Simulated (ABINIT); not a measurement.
# Quasiparticle gap of LiTaO3 (R3c) in ABINIT, part 2 of 3

Wanted: ground state, empty states, screening and self-energy for LiTaO3 (R3c).

ABINIT 10.8.3; LDA and many-body steps on it, plane waves. Known limits of the many-body steps: not at the basis limit; no spin-orbit coupling; coarse k mesh.

So far. Step 2 (Ground state): The gap is indirect, with the least direct gap 0.02 eV higher.

## Step 3: Bands along the symmetry lines

Level of this step: DFT, LDA, plane waves, norm-conserving pseudopotentials (ABINIT).

The cheap functional maps the bands first; the places of the edges decide which points the dearer methods must see.

The input, run.abi:

```
acell 3*1.0 Angstrom
rprim 
  2.576999999999 1.487831643701 4.594333333300
  -2.576999999999 1.487831643701 4.594333333300
  -0.000000000000 -2.975663287402 4.594333333300
ntypat 3
znucl 3 73 8
natom 10
typat 1 1 2 2 3 3 3 3 3 3
xred 
  0.280800000000 0.280800000000 0.280800000000
  0.780800000000 0.780800000000 0.780800000000
  0.000900000000 0.000900000000 0.000900000000
  0.500900000000 0.500900000000 0.500900000000
  0.119270000000 0.363700000000 0.726430000000
  0.726430000000 0.119270000000 0.363700000000
  0.363700000000 0.726430000000 0.119270000000
  0.226430000000 0.863700000000 0.619270000000
  0.863700000000 0.619270000000 0.226430000000
  0.619270000000 0.226430000000 0.863700000000
pp_dirpath "pseudos"
pseudos "Li.upf, Ta.upf, O.upf"
ecut 36
iscf -2
irdden 1
kptopt 0
nkpt 31
kpt 
  0.00000000 0.00000000 0.00000000
  -0.12500000 -0.12500000 -0.12500000
  -0.25000000 -0.25000000 -0.25000000
  -0.37500000 -0.37500000 -0.37500000
  -0.50000000 -0.50000000 -0.50000000
  -0.50000000 -0.43414546 -0.56585454
  -0.50000000 -0.36829091 -0.63170909
  -0.50000000 -0.30243636 -0.69756363
  -0.50000000 -0.23658182 -0.76341818
  -0.23658182 0.23658182 -0.50000000
  -0.17743636 0.17743636 -0.50000000
  -0.11829091 0.11829091 -0.50000000
  -0.05914546 0.05914546 -0.50000000
  0.00000000 0.00000000 -0.50000000
  0.00000000 0.00000000 -0.37500000
  0.00000000 0.00000000 -0.25000000
  0.00000000 0.00000000 -0.12500000
  0.00000000 0.00000000 0.00000000
  0.00000000 0.09207273 -0.09207273
  0.00000000 0.18414546 -0.18414546
  0.00000000 0.27621818 -0.27621818
  -0.00000000 0.36829091 -0.36829091
  -0.36829091 0.00000000 -0.63170909
  -0.40121818 0.00000000 -0.59878182
  -0.43414546 0.00000000 -0.56585454
  -0.46707273 0.00000000 -0.53292727
  -0.50000000 0.00000000 -0.50000000
  -0.37500000 0.00000000 -0.37500000
  -0.25000000 0.00000000 -0.25000000
  -0.12500000 0.00000000 -0.12500000
  0.00000000 0.00000000 0.00000000
istwfk *1
nband 48
nbdbuf 9
tolwfr 1e-07
nstep 50
prtwf 0
prtvol 0
indata_prefix "in"
outdata_prefix "out"
tmpdata_prefix "tmp"
```

The run is started by

```sh
$ OMP_NUM_THREADS=1 mpirun -n 4 abinit run.abi > log
```

Numbers of over 12 decimals in the logs are rounded to 6 here.

The program printed:

```text
.Version 10.8.3 of ABINIT. v10.8.2 released Aug 2026.

 Symmetries : space group R3 c (#161); Bravais hR (rhombohedral)
[... echo of the input left out ...]
== DATASET  1 ==================================================================
-   mpi_nproc: 4, omp_nthreads: 1 (-1 if OMP is not activated)

--- !DatasetInfo
iteration_state: {dtset: 1, }
dimensions: {natom: 10, nkpt: 31, mband: 48, nsppol: 1, nspinor: 1, nspden: 1, mpw: 7380, }
cutoff_energies: {ecut:  36.0, pawecutdg:  -1.0, }
electrons: {nelect:   6.80000000E+01, charge:   0.00000000E+00, occopt:   1.00000000E+00, tsmear:   1.00000000E-02, }

 Real(R)+Recip(G) space primitive vectors, cartesian coordinates (Bohr,Bohr^-1):
 R(1)=  4.8698242  2.8115943  8.6820317  G(1)=  0.1026731  0.0592783  0.0383935
 R(2)= -4.8698242  2.8115943  8.6820317  G(2)= -0.1026731  0.0592783  0.0383935
 R(3)=  0.0000000 -5.6231887  8.6820317  G(3)=  0.0000000 -0.1185567  0.0383935
 Unit cell volume ucvol=  7.1324472E+02 bohr^3
 Angles (23,13,12)=  5.61709503E+01  5.61709503E+01  5.61709503E+01 degrees

 getcut: wavevector=  0.0000  0.0000  0.0000  ngfft=  60  60  60
         ecut(hartree)=     36.000   => boxcut(ratio)=   2.14780

--- Pseudopotential description ------------------------------------------------
- Li Generated using ONCVPSP code by D. R. Hamann
-  3.00000   3.00000  180309                  znucl, zion, pspdat
12 -1012 1 -1 1944                            pspcod,pspxc,lmax,lloc,mmax
     nproj     2     2     0     0
  pspatm : epsatm=    2.61415252
         --- l  ekb(1:nproj) -->
             0   -4.854561   -1.448487
             1   -2.179236   -0.444438
 pspatm: atomic psp has been read  and splines computed

- Ta Generated using ONCVPSP code by D. R. Hamann
- 73.00000  13.00000  180309                  znucl, zion, pspdat
12 -1012 3 -1 1432                            pspcod,pspxc,lmax,lloc,mmax
     nproj     2     2     2     2
  pspatm : epsatm=   21.65286212
         --- l  ekb(1:nproj) -->
             0   11.831622    1.485322
[...]
pspatm: atomic psp has been read  and splines computed

- O Generated using ONCVPSP code by D. R. Hamann
-  8.00000   6.00000  201201                  znucl, zion, pspdat
12 -1012 2 -1 926                             pspcod,pspxc,lmax,lloc,mmax
     nproj     2     2     1     0
  pspatm : epsatm=    6.27558587
         --- l  ekb(1:nproj) -->
[...]
2   -1.033686
 pspatm: atomic psp has been read  and splines computed

--------------------------------------------------------------------------------

================================================================================
 prteigrs : about to open file out_EIG
 Non-SCF case, kpt    1 (  0.00000  0.00000  0.00000), residuals and eigenvalues=
  3.62E-08  3.90E-08  3.63E-08  1.63E-08  2.31E-08  8.34E-08  5.48E-08  2.73E-08
[...]
4.7364E-01  5.1781E-01  5.6262E-01  5.6294E-01  6.0051E-01  6.0344E-01

--- !ResultsGS
iteration_state: {dtset: 1, }
comment   : Summary of ground state results
lattice_vectors:
- [  4.8698242,   2.8115943,   8.6820317, ]
- [ -4.8698242,   2.8115943,   8.6820317, ]
- [ -0.0000000,  -5.6231887,   8.6820317, ]
lattice_lengths: [  10.34398,   10.34398,   10.34398, ]
lattice_angles: [ 56.171,  56.171,  56.171, ] # degrees, (23, 13, 12)
lattice_volume:   7.1324472E+02
convergence: {deltae:  0.000E+00, res2:  0.000E+00, residm:  9.973E-08, diffor:  0.000E+00, }
etotal    :  -2.44164345E+02
entropy   :   0.00000000E+00
fermie    :   1.43679842E-01
cartesian_stress_tensor: null
pressure_GPa: null
xred      :
- [  2.8080E-01,   2.8080E-01,   2.8080E-01, Li]
- [  7.8080E-01,   7.8080E-01,   7.8080E-01, Li]
- [  9.0000E-04,   9.0000E-04,   9.0000E-04, Ta]
- [  5.0090E-01,   5.0090E-01,   5.0090E-01, Ta]
- [  1.1927E-01,   3.6370E-01,   7.2643E-01,  O]
- [  7.2643E-01,   1.1927E-01,   3.6370E-01,  O]
- [  3.6370E-01,   7.2643E-01,   1.1927E-01,  O]
- [  2.2643E-01,   8.6370E-01,   6.1927E-01,  O]
- [  8.6370E-01,   6.1927E-01,   2.2643E-01,  O]
- [  6.1927E-01,   2.2643E-01,   8.6370E-01,  O]
cartesian_forces: null
force_length_stats: {min: null, max: null, mean: null, }

 Integrated electronic density in atomic spheres:
 ------------------------------------------------
 Atom  Sphere_radius  Integrated_density
[...]
================================================================================

 ----iterations are completed or convergence reached----

 Mean square residual over all n,k,spin=   51.717E-09; max=  99.729E-09
 reduced coordinates (array xred) for   10 atoms
[...]
0.863700000000      0.619270000000      0.226430000000
       0.619270000000      0.226430000000      0.863700000000

 cartesian coordinates (angstrom) at end:
    1     -0.000000    -0.000000     3.870266
    2      0.000000     0.000000    10.761766
    3     -0.000000    -0.000000     0.012405
[...]
9      0.629896     1.532630     7.853553
   10      1.012349    -1.311821     7.853553
 length scales=  1.889726125908  1.889726125908  1.889726125908 bohr
              =  1.000000000000  1.000000000000  1.000000000000 angstroms
 prteigrs : about to open file out_EIG
 Eigenvalues (hartree) for nkpt=  31  k points:
 kpt#   1, nband= 48, wtk=  1.00000, kpt=  0.0000  0.0000  0.0000 (reduced coord)
[...]
kpt#   2, nband= 48, wtk=  1.00000, kpt= -0.1250 -0.1250 -0.1250 (reduced coord)
[...]
kpt#   3, nband= 48, wtk=  1.00000, kpt= -0.2500 -0.2500 -0.2500 (reduced coord)
[...]
kpt#  30, nband= 48, wtk=  1.00000, kpt= -0.1250  0.0000 -0.1250 (reduced coord)
[...]
kpt#  31, nband= 48, wtk=  1.00000, kpt=  0.0000  0.0000  0.0000 (reduced coord)
[...]
0.14291    0.14291    0.28318    0.28318    0.29603    0.35973    0.35973    0.37960
   0.39557    0.47364    0.47364    0.51781    0.56262    0.56294    0.60051    0.60344

== END DATASET(S) ==============================================================
================================================================================

 -outvars: echo values of variables after computation  --------
            nband          48
             nkpt          31
          spgroup         161
 [... the other variables as echoed above ...]

 Calculation completed.
```

Elapsed: 69 s, on 4 MPI ranks of Arm Neoverse V1, shared host; peak memory 0.5 GiB; 4.6 min of CPU time.

Numbers from this step:

```yaml
gap: 3.798 eV
k_of_the_valence_top: -0.125, -0.125, -0.125
k_of_the_conduction_bottom: 0, 0, 0
least_direct_gap: 3.817 eV
```

The gap is 3.798 eV, +0.002 eV from the run before at this level.

The electronic bands at the labelled points (eV, zero at the top of the highest filled band):

```tsv
point	band 31	band 32	band 33	band 34	band 35	band 36	band 37	band 38
Γ	-0.49	-0.38	-0.02	-0.02	3.80	3.80	4.15	5.88
halfway	-0.53	-0.53	-0.02	-0.02	4.42	4.42	4.46	5.98
T	-0.30	-0.30	-0.30	-0.30	5.17	5.17	5.47	5.47
halfway	-0.58	-0.58	-0.29	-0.29	4.76	4.76	5.35	5.35
H2	-0.70	-0.70	-0.31	-0.31	4.37	4.37	5.22	5.22
jump to H0	-0.70	-0.70	-0.31	-0.31	4.37	4.37	5.22	5.22
halfway	-0.48	-0.48	-0.21	-0.21	4.36	4.36	5.28	5.28
L	-0.35	-0.35	-0.24	-0.24	4.60	4.60	5.27	5.27
halfway	-0.41	-0.36	-0.18	-0.07	4.08	4.11	4.53	5.78
Γ	-0.49	-0.38	-0.02	-0.02	3.80	3.80	4.15	5.88
halfway	-0.45	-0.35	-0.29	-0.03	4.13	4.40	4.55	5.47
S0	-0.84	-0.52	-0.44	-0.15	4.00	4.53	5.20	5.26
jump to S2	-0.84	-0.52	-0.44	-0.15	4.00	4.53	5.20	5.26
halfway	-0.85	-0.65	-0.42	-0.20	3.87	4.52	5.16	5.22
F	-0.89	-0.58	-0.45	-0.26	3.86	4.51	5.12	5.19
halfway	-0.58	-0.40	-0.21	-0.10	3.89	4.52	4.71	5.32
Γ	-0.49	-0.38	-0.02	-0.02	3.80	3.80	4.15	5.88
```

## Step 4: Empty states on the mesh, 2×2×2 mesh, 217 bands

The sums over transitions need many empty states on a uniform mesh; this step solves for them.

The input, run.abi:

```
acell 3*1.0 Angstrom
rprim 
  2.576999999999 1.487831643701 4.594333333300
  -2.576999999999 1.487831643701 4.594333333300
  -0.000000000000 -2.975663287402 4.594333333300
ntypat 3
znucl 3 73 8
natom 10
typat 1 1 2 2 3 3 3 3 3 3
xred 
  0.280800000000 0.280800000000 0.280800000000
  0.780800000000 0.780800000000 0.780800000000
  0.000900000000 0.000900000000 0.000900000000
  0.500900000000 0.500900000000 0.500900000000
  0.119270000000 0.363700000000 0.726430000000
  0.726430000000 0.119270000000 0.363700000000
  0.363700000000 0.726430000000 0.119270000000
  0.226430000000 0.863700000000 0.619270000000
  0.863700000000 0.619270000000 0.226430000000
  0.619270000000 0.226430000000 0.863700000000
pp_dirpath "pseudos"
pseudos "Li.upf, Ta.upf, O.upf"
ecut 36
ngkpt 2 2 2
nshiftk 1
shiftk 0 0 0
kptopt 1
chksymbreak 0
iscf -2
irdden 1
istwfk *1
nband 217
nbdbuf 18
tolwfr 1e-09
nstep 60
prtvol 0
indata_prefix "in"
outdata_prefix "out"
tmpdata_prefix "tmp"
```

The program printed:

```text
.Version 10.8.3 of ABINIT. v10.8.2 released Aug 2026.

 Symmetries : space group R3 c (#161); Bravais hR (rhombohedral)
[... echo of the input left out ...]
== DATASET  1 ==================================================================
-   mpi_nproc: 4, omp_nthreads: 1 (-1 if OMP is not activated)

--- !DatasetInfo
iteration_state: {dtset: 1, }
dimensions: {natom: 10, nkpt: 4, mband: 217, nsppol: 1, nspinor: 1, nspden: 1, mpw: 7372, }
cutoff_energies: {ecut:  36.0, pawecutdg:  -1.0, }
electrons: {nelect:   6.80000000E+01, charge:   0.00000000E+00, occopt:   1.00000000E+00, tsmear:   1.00000000E-02, }

 Real(R)+Recip(G) space primitive vectors, cartesian coordinates (Bohr,Bohr^-1):
 R(1)=  4.8698242  2.8115943  8.6820317  G(1)=  0.1026731  0.0592783  0.0383935
 R(2)= -4.8698242  2.8115943  8.6820317  G(2)= -0.1026731  0.0592783  0.0383935
 R(3)=  0.0000000 -5.6231887  8.6820317  G(3)=  0.0000000 -0.1185567  0.0383935
 Unit cell volume ucvol=  7.1324472E+02 bohr^3
 Angles (23,13,12)=  5.61709503E+01  5.61709503E+01  5.61709503E+01 degrees

 getcut: wavevector=  0.0000  0.0000  0.0000  ngfft=  60  60  60
         ecut(hartree)=     36.000   => boxcut(ratio)=   2.14780

--- Pseudopotential description ------------------------------------------------
- Li Generated using ONCVPSP code by D. R. Hamann
-  3.00000   3.00000  180309                  znucl, zion, pspdat
12 -1012 1 -1 1944                            pspcod,pspxc,lmax,lloc,mmax
     nproj     2     2     0     0
  pspatm : epsatm=    2.61415252
         --- l  ekb(1:nproj) -->
             0   -4.854561   -1.448487
             1   -2.179236   -0.444438
 pspatm: atomic psp has been read  and splines computed

- Ta Generated using ONCVPSP code by D. R. Hamann
- 73.00000  13.00000  180309                  znucl, zion, pspdat
12 -1012 3 -1 1432                            pspcod,pspxc,lmax,lloc,mmax
     nproj     2     2     2     2
  pspatm : epsatm=   21.65286212
         --- l  ekb(1:nproj) -->
             0   11.831622    1.485322
[...]
pspatm: atomic psp has been read  and splines computed

- O Generated using ONCVPSP code by D. R. Hamann
-  8.00000   6.00000  201201                  znucl, zion, pspdat
12 -1012 2 -1 926                             pspcod,pspxc,lmax,lloc,mmax
     nproj     2     2     1     0
  pspatm : epsatm=    6.27558587
         --- l  ekb(1:nproj) -->
[...]
2   -1.033686
 pspatm: atomic psp has been read  and splines computed

--------------------------------------------------------------------------------

================================================================================
 prteigrs : about to open file out_EIG
 Non-SCF case, kpt    1 (  0.00000  0.00000  0.00000), residuals and eigenvalues=
  5.30E-10  5.44E-10  1.29E-10  1.21E-10  4.63E-10  9.19E-10  7.60E-10  1.22E-10
[...]
6.35E-04
 -2.3129E+00 -2.3128E+00 -1.3799E+00 -1.3798E+00 -1.0880E+00 -1.0880E+00
 -1.0867E+00 -1.0839E+00 -1.0839E+00 -1.0818E+00 -4.8353E-01 -4.4889E-01
 -4.4889E-01 -4.1204E-01 -4.0625E-01 -4.0625E-01 -3.2400E-02 -2.8949E-02
[...]
2.8270E+00  2.8727E+00  2.8727E+00  2.8767E+00  2.8898E+00  2.9077E+00
  2.9077E+00  2.9145E+00  2.9450E+00  2.9454E+00  2.9511E+00  2.9659E+00
  2.9884E+00
 prteigrs : prtvol=0 or 1, do not print more k-points.

--- !ResultsGS
iteration_state: {dtset: 1, }
comment   : Summary of ground state results
lattice_vectors:
- [  4.8698242,   2.8115943,   8.6820317, ]
- [ -4.8698242,   2.8115943,   8.6820317, ]
- [ -0.0000000,  -5.6231887,   8.6820317, ]
lattice_lengths: [  10.34398,   10.34398,   10.34398, ]
lattice_angles: [ 56.171,  56.171,  56.171, ] # degrees, (23, 13, 12)
lattice_volume:   7.1324472E+02
convergence: {deltae:  0.000E+00, res2:  0.000E+00, residm:  9.946E-10, diffor:  0.000E+00, }
etotal    :  -2.44164345E+02
entropy   :   0.00000000E+00
fermie    :   1.43679842E-01
cartesian_stress_tensor: null
pressure_GPa: null
xred      :
- [  2.8080E-01,   2.8080E-01,   2.8080E-01, Li]
- [  7.8080E-01,   7.8080E-01,   7.8080E-01, Li]
- [  9.0000E-04,   9.0000E-04,   9.0000E-04, Ta]
- [  5.0090E-01,   5.0090E-01,   5.0090E-01, Ta]
- [  1.1927E-01,   3.6370E-01,   7.2643E-01,  O]
- [  7.2643E-01,   1.1927E-01,   3.6370E-01,  O]
- [  3.6370E-01,   7.2643E-01,   1.1927E-01,  O]
- [  2.2643E-01,   8.6370E-01,   6.1927E-01,  O]
- [  8.6370E-01,   6.1927E-01,   2.2643E-01,  O]
- [  6.1927E-01,   2.2643E-01,   8.6370E-01,  O]
cartesian_forces: null
force_length_stats: {min: null, max: null, mean: null, }

 Integrated electronic density in atomic spheres:
 ------------------------------------------------
 Atom  Sphere_radius  Integrated_density
[...]
================================================================================

 ----iterations are completed or convergence reached----

 Mean square residual over all n,k,spin=   39.438E-11; max=  99.460E-11
 reduced coordinates (array xred) for   10 atoms
[...]
0.863700000000      0.619270000000      0.226430000000
       0.619270000000      0.226430000000      0.863700000000

 cartesian coordinates (angstrom) at end:
    1     -0.000000    -0.000000     3.870266
    2      0.000000     0.000000    10.761766
    3     -0.000000    -0.000000     0.012405
[...]
9      0.629896     1.532630     7.853553
   10      1.012349    -1.311821     7.853553
 length scales=  1.889726125908  1.889726125908  1.889726125908 bohr
              =  1.000000000000  1.000000000000  1.000000000000 angstroms
 prteigrs : about to open file out_EIG
 Eigenvalues (hartree) for nkpt=   4  k points:
 kpt#   1, nband=217, wtk=  0.12500, kpt=  0.0000  0.0000  0.0000 (reduced coord)
[...]
2.78461    2.79536    2.79536    2.82697    2.82697    2.87269    2.87269    2.87666
   2.88980    2.90765    2.90766    2.91449    2.94500    2.94545    2.95114    2.96594
   2.98841
 prteigrs : prtvol=0 or 1, do not print more k-points.

== END DATASET(S) ==============================================================
================================================================================

 -outvars: echo values of variables after computation  --------
            nband         217
             nkpt           4
          spgroup         161
 [... the other variables as echoed above ...]

 Calculation completed.
```

Wall time 88 s (4 MPI ranks); peak memory 0.51 GiB.

This step gave:

| Quantity | Value |
| --- | --- |
| gap | 3.817 eV |
| k of the valence top | 0, 0, 0 |
| k of the conduction bottom | 0, 0, 0 |
| least direct gap | 3.817 eV |
| k points computed | 4 |
| lowest point of the top converged band, above the valence top | 69.9539 eV |

On this mesh the gap is 3.817 eV.

## Step 5: Screening, 2×2×2 mesh, 199 bands, screening to 106.1 eV

The RPA dielectric matrix is built and inverted for each q.

This step: RPA screening on LDA, plane waves, norm-conserving pseudopotentials.

Changes to run.abi since step 4:

```diff
@@ -28,10 +28,11 @@
 chksymbreak 0
-iscf -2
-irdden 1
 istwfk *1
-nband 217
-nbdbuf 18
-tolwfr 1e-09
-nstep 60
-prtvol 0
+occopt 1
+irdwfk 1
+optdriver 3
+nband 199
+ecuteps 3.9
+inclvkb 2
+awtr 1
+symchi 1
 indata_prefix "in"
```

The program printed:

```text
.Version 10.8.3 of ABINIT. v10.8.2 released Aug 2026.

 Symmetries : space group R3 c (#161); Bravais hR (rhombohedral)
[... echo of the input left out ...]
== DATASET  1 ==================================================================
-   mpi_nproc: 4, omp_nthreads: 1 (-1 if OMP is not activated)

--- !DatasetInfo
iteration_state: {dtset: 1, }
dimensions: {natom: 10, nkpt: 4, mband: 199, nsppol: 1, nspinor: 1, nspden: 1, mpw: 7372, }
cutoff_energies: {ecut:  36.0, pawecutdg:  -1.0, }
electrons: {nelect:   6.80000000E+01, charge:   0.00000000E+00, occopt:   1.00000000E+00, tsmear:   1.00000000E-02, }

 SCREENING: Calculation of the susceptibility and dielectric matrices

 Based on a program developped by R.W. Godby, V. Olevano, G. Onida, and L. Reining.
 Incorporated in ABINIT by V. Olevano, G.-M. Rignanese, and M. Torrent.
.Using double precision arithmetic ; gwpc =  8

[... cell and pseudopotentials left out ...]
--------------------------------------------------------------------------------

 ==== K-mesh for the wavefunctions ====
 Number of points in the irreducible wedge :     4
[... list of points left out ...]
 Together with  6 symmetry operations and time-reversal symmetry
 yields     8 points in the full Brillouin Zone.

 ==== Q-mesh for the screening function ====
 Number of points in the irreducible wedge :     4
[... list of points left out ...]
 Together with  6 symmetry operations and time-reversal symmetry
 yields     8 points in the full Brillouin Zone.

 setmesh: FFT mesh size selected  =    40x   40x   40
          total number of points  =        64000

 vcoul_init : cutoff-mode = AUXILIARY_FUNCTION
 q-points for optical limit:   1
     1)      0.000010    0.000020    0.000030

- screening: taking advantage of time-reversal symmetry
- Maximum band index for partially occupied states nbvw = 34
- Remaining bands to be divided among processors   nbcw = 165
- Number of bands treated by each node ~41

 Number of electrons calculated from density =   68.0000; Expected =   68.0000
 average of density, n =  0.095339
 r_s =    1.3579
 omega_plasma =   29.7845 [eV]

 calculating chi0 at frequencies [eV] :
  1    0.000000E+00    0.000000E+00
  2    0.000000E+00    2.978453E+01

--------------------------------------------------------------------------------
  q-point number  1        q = ( 0.000000, 0.000000, 0.000000) [r.l.u.]
--------------------------------------------------------------------------------
[... chi0 elements left out ...]
 For q-point:  0.000010 0.000020 0.000030
  dielectric constant =   5.2791
  dielectric constant without local fields =   5.7114

  Average fulfillment of the sum rule on Im[epsilon] for q-point    1 :     69.71  [%]
[... wings left out ...]
  q-point number  2        q = ( 0.500000, 0.000000, 0.000000) [r.l.u.]
--------------------------------------------------------------------------------
[... chi0 elements left out ...]
  Average fulfillment of the sum rule on Im[epsilon] for q-point    2 :     74.82  [%]

 [... 2 further q-points ...]
```

Run time: 87 s. Hardware: 4 MPI ranks; peak memory 2.2 GiB; 5.8 min of CPU time.

Numbers from this step:

```
ε∞ with local fields, on this mesh, along the program's q direction : 5.279
the same without local fields                                       : 5.711
plasma frequency                                                    : 29.78 eV
plane waves in the screening matrix                                 : 277
```

Local fields lower ε∞ by 8 %. On a Γ-centred mesh this coarse the value itself is usually too large, while a short band sum pulls it down.

[end of part 2 of 3]

[Paths, hosts, dates, memory and timing lines, banners, echoed tables and standing remarks are left out of the program output.]

[Logs are printed without paths, hosts, clocks, repeated set-up lines and the standing remarks that a program may print on its own settings, such as how far it seeks lower states.]

[Runs of the session that timed out or met a known fault of the program may be left out.]

[Hosts, paths, dates, database ids (printed as entryN), source tags and the programs' standing remarks are cut or masked in the printed files.]

[G0W0 gaps are taken among the corrected bands and points alone; a level outside them can change the order at an edge.]

[Where the unnamed code stands beside ABINIT at settings called matched, ABINIT's density can come from a denser mesh and the files from another edition; pairs whose starting gaps differed by over 0.03 eV were left out, so agreement reads better than it is.]
